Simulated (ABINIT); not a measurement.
# Electronic dielectric constant of CaO from Penn's one-gap model

The electronic dielectric constant $\varepsilon_\infty$ of CaO sets its refractive index at photon energies well below the absorption edge but above the lattice vibrations. Penn's model estimates it from the electron density and one average gap. Here that gap is read from the strongest peak of a computed absorption spectrum $\varepsilon_2$; the inverse question is which gap would return the full calculation's $\varepsilon_\infty$. The first attempt below contains an error, which is found and corrected further on.

## From the spectrum to one gap

With $E=\hbar\omega$, the Kramers-Kronig relation at zero frequency and the f-sum rule read

$$\varepsilon_1(0)=1+\frac{2}{\pi}\int_0^\infty\frac{\varepsilon_2(E)}{E}\,dE,\qquad \int_0^\infty E\,\varepsilon_2(E)\,dE=\frac{\pi}{2}(\hbar\omega_p)^2 .$$

The first approximation counts only the valence electrons in $\omega_p$. The second puts all their strength at one energy $E_P$, which gives

$$\varepsilon=1+\left(\frac{\hbar\omega_p}{E_P}\right)^2 .$$

Penn's model spreads the strength. Free electrons fill a sphere of radius $k_F$, and a gap $E_P$ opens everywhere on its surface. A state $\mathbf k$ mixes with $\mathbf k-2k_F\hat{\mathbf k}$, whose free-electron energy differs from its own by $4E_F(1-k/k_F)$. Calling this difference $tE_P$, the two-level problem gives a transition energy $E_P\sqrt{1+t^2}$ and a momentum matrix element $\hbar k_F/\sqrt{1+t^2}$ along $\mathbf k$. Second-order perturbation theory, summed over the filled sphere, then yields

$$\varepsilon=1+\left(\frac{\hbar\omega_p}{E_P}\right)^2\int_0^{1/x}\frac{(1-xt)^2}{(1+t^2)^{5/2}}\,dt,\qquad x=\frac{E_P}{4E_F}.$$

Penn's closed form results if the weight $(1+t^2)^{-5/2}$ is replaced by 1 up to $t=1$ and by zero beyond:

$$\varepsilon=1+A\left(\frac{\hbar\omega_p}{E_P}\right)^2,\qquad A=\int_0^1(1-xt)^2dt=1-x+\frac{x^2}{3}.$$

This replacement is crude: the area under the true weight is $2/3$, not 1.

## Data

| quantity | symbol | value | unit | origin |
| --- | --- | --- | --- | --- |
| volume of the cell | $V$ | 27.87 | Å³ | from the cell |
| valence electrons in the cell: 1 Ca × 2 + 1 O × 6 | $N$ | 8 | – | counted from the periodic table |
| origin of the cell | $\text{cell}$ | measured (diffraction) | – | structure |
| k-point mesh of the calculation | $\mathbf{k}$ | 12×12×12 | – | setting of the run |
| Lorentzian broadening of the spectrum | $\eta$ | 0.05 | eV | setting of the run |
| photon energy of the highest peak of ε₂ | $E_2$ | 9.460 | eV | computed [1] |
| least direct gap | $E_{g}^{dir}$ | 4.036 | eV | computed [2] |
| electronic dielectric constant, sum over all computed transitions | $\varepsilon_\infty$ | 3.858 | – | computed [1] |

[1] Computed: ABINIT 10.8.3, DFT, PBE, plane waves with norm-conserving potentials (PseudoDojo), scalar-relativistic, independent-particle linear optical response without local fields.

[2] Computed: ABINIT 10.8.3, DFT, PBE, plane waves with norm-conserving potentials (PseudoDojo), scalar-relativistic, ground state, bands on a dense mesh and velocity matrix elements.

Constants: $\hbar^2/2m_0$ = 3.81 eV Å²; $e^2/4\pi\varepsilon_0$ = 14.4 eV Å.

The cell was measured by diffraction; starting structures of one or more of the runs came from the Crystallography Open Database.

## First attempt

The valence-electron density is

$$n=\frac{N}{V}=\frac{8}{27.87\ \text{Å}^3}=0.2870\ \text{Å}^{-3}.$$

The plasma energy follows, with $8\pi n=7.213\ \text{Å}^{-3}$:

$$\hbar\omega_p=\sqrt{8\pi n\,\frac{e^2}{4\pi\varepsilon_0}\,\frac{\hbar^2}{2m_0}}=\sqrt{7.213\times14.40\times3.810}\ \text{eV}=19.89\ \text{eV}.$$

The units under the root are Å⁻³ · eV Å · eV Å² = eV², as they should be. The Fermi wavenumber and energy are

$$k_F=(3\pi^2n)^{1/3}=(3\pi^2\times0.2870)^{1/3}\ \text{Å}^{-1}=2.041\ \text{Å}^{-1},$$

$$E_F=\frac{\hbar^2k_F^2}{2m_0}=3.810\times2.041^2\ \text{eV}=15.87\ \text{eV}.$$

With the peak energy $E_2$ as the average gap,

$$x=\frac{E_2}{4E_F}=\frac{9.460}{4\times15.87}=0.1490,$$

$$A=1-0.1490+\frac{0.1490^2}{3}=0.8584.$$

The one-oscillator estimate, without Penn's factor, is

$$\varepsilon_{1\mathrm{osc}}=1+\left(\frac{19.89}{9.460}\right)^2=5.421.$$

For Penn's estimate, the gap in the denominator is taken as the energy at which vertical transitions begin, the least direct gap of 4.036 eV:

$$\varepsilon=1+0.8584\left(\frac{19.89}{4.036}\right)^2=21.85.$$

## The check and the repair

This cannot be right. Since $A$ is smaller than 1, Penn's estimate must lie below the one-oscillator value of 5.421, and it has come out about four times as large.

The two formulas were given different gaps. The least direct gap marks where absorption starts, and $\varepsilon_2$ is small there; the last step nevertheless placed the whole f-sum at that energy. The model needs the energy around which the strength is centred, for which the peak stands in, as it already did in $x$. The corrected step is

$$\varepsilon_{\mathrm{Penn}}=1+0.8584\left(\frac{19.89}{9.460}\right)^2=4.795.$$

## The gap that returns the full calculation

Inverting the one-oscillator formula with the computed $\varepsilon_\infty$ gives

$$E_P=\frac{\hbar\omega_p}{\sqrt{\varepsilon_\infty-1}}=\frac{19.89\ \text{eV}}{\sqrt{3.858-1}}=11.77\ \text{eV},$$

$$\frac{E_P}{E_g^{\mathrm{dir}}}=\frac{11.77}{4.036}=2.92.$$

This is the gap for $A=1$. Keeping Penn's factor multiplies it by $\sqrt A$, roughly 0.9, and brings it to about 11 eV.

| step | symbol | value | unit |
| --- | --- | --- | --- |
| valence-electron density | $n$ | 0.2870 | 1/Å³ |
| free-electron plasma energy | $\hbar\omega_p$ | 19.89 | eV |
| Fermi wavenumber of the valence electrons | $k_F$ | 2.041 | 1/Å |
| free-electron Fermi energy | $E_F$ | 15.87 | eV |
| ratio of gap to four Fermi energies | $x$ | 0.1490 | – |
| Penn's correction factor | $A$ | 0.8584 | – |
| one-oscillator estimate | $\varepsilon_{1\mathrm{osc}}$ | 5.421 | – |
| Penn's estimate | $\varepsilon_{\mathrm{Penn}}$ | 4.795 | – |
| average gap that reproduces the computed dielectric constant with one oscillator | $E_P$ | 11.77 | eV |
| that average gap over the least direct gap | $E_P/E_g^{dir}$ | 2.92 | – |

## Comparison with the sum over transitions

| quantity | estimate | reference | unit | estimate less reference |
| --- | --- | --- | --- | --- |
| dielectric constant by Penn's model, against the program's sum over transitions (independent particles, no local fields) | 4.795 | 3.858 (a) | – | +0.937 (+24 %) |
| average gap against the position of the highest ε₂ peak | 11.77 | 9.460 (a) | eV | +2.31 (+24 %) |

(a) Full calculation, as in [1].

The reference is a PBE calculation for independent particles without local fields, not a measurement. The peak comes from the same band structure, so the comparison tests the one-gap description and not the functional. Penn's estimate is too high by 0.937. The second line of the comparison is no independent test: it restates the miss of the one-oscillator formula as an energy.

Three causes can be sized:

- **The closed form.** The derivation shows that restoring the true weight lowers $\varepsilon-1$ by about a third, because transitions well above $E_P$ carry part of the strength and count less in the static response. That would bring the estimate to roughly 3.5, somewhat below the reference, and the gap that fits the reference to roughly 9 eV, near the peak.
- **The oxygen s electrons.** They are two of the eight electrons counted, but they lie deep and respond little at low frequency. Leaving them out entirely would lower $\varepsilon-1$ by about a quarter, which is also about the size of the miss.
- **The peak position.** On this mesh, with narrow broadening, the highest point of $\varepsilon_2$ may move by some tenths of an eV. Because $\varepsilon-1$ varies nearly as $E_P^{-2}$, a shift of 0.3 eV changes it by about 0.2 to 0.3, too little to explain the miss.

The first two corrections together would overshoot, so other errors must act the other way. Likely ones, argued but not sized, are the strength between threshold and peak, which counts more heavily in the static response, and the outermost p shell of the Ca core, which responds but is missing from $N$. For that reason $E_P$ is an effective energy and not a strict mean of the spectrum. The empty bands left out of the reference would raise it slightly and narrow the miss.

## A rule of thumb

For CaO, the valence plasma energy and the strongest $\varepsilon_2$ peak give the computed $\varepsilon_\infty$ to within about a quarter through Penn's closed form. The absorption threshold must not take the place of the peak. One example fixes neither the size nor the sign of the error for other solids, and the rule becomes unreliable where $\varepsilon_2$ has several peaks of similar weight or where shallow d electrons make the valence count uncertain.

Wall times in the study that this comes from, which may hold more runs than are used here (ABINIT, PBE, CaO, 2 atoms, k-mesh 12×12×12, cutoff 90 Ry), on shared hosts:

| run | hardware | wall time |
| --- | --- | --- |
| SCF | 4 MPI ranks of AMD EPYC 7R43 (Zen 3) | 64 s |
| optical spectrum | 4 threads of AMD EPYC 7R43 (Zen 3) | 1.2 s |

Each time is that of one step. Some steps read the files of earlier runs, which need not all be listed here.
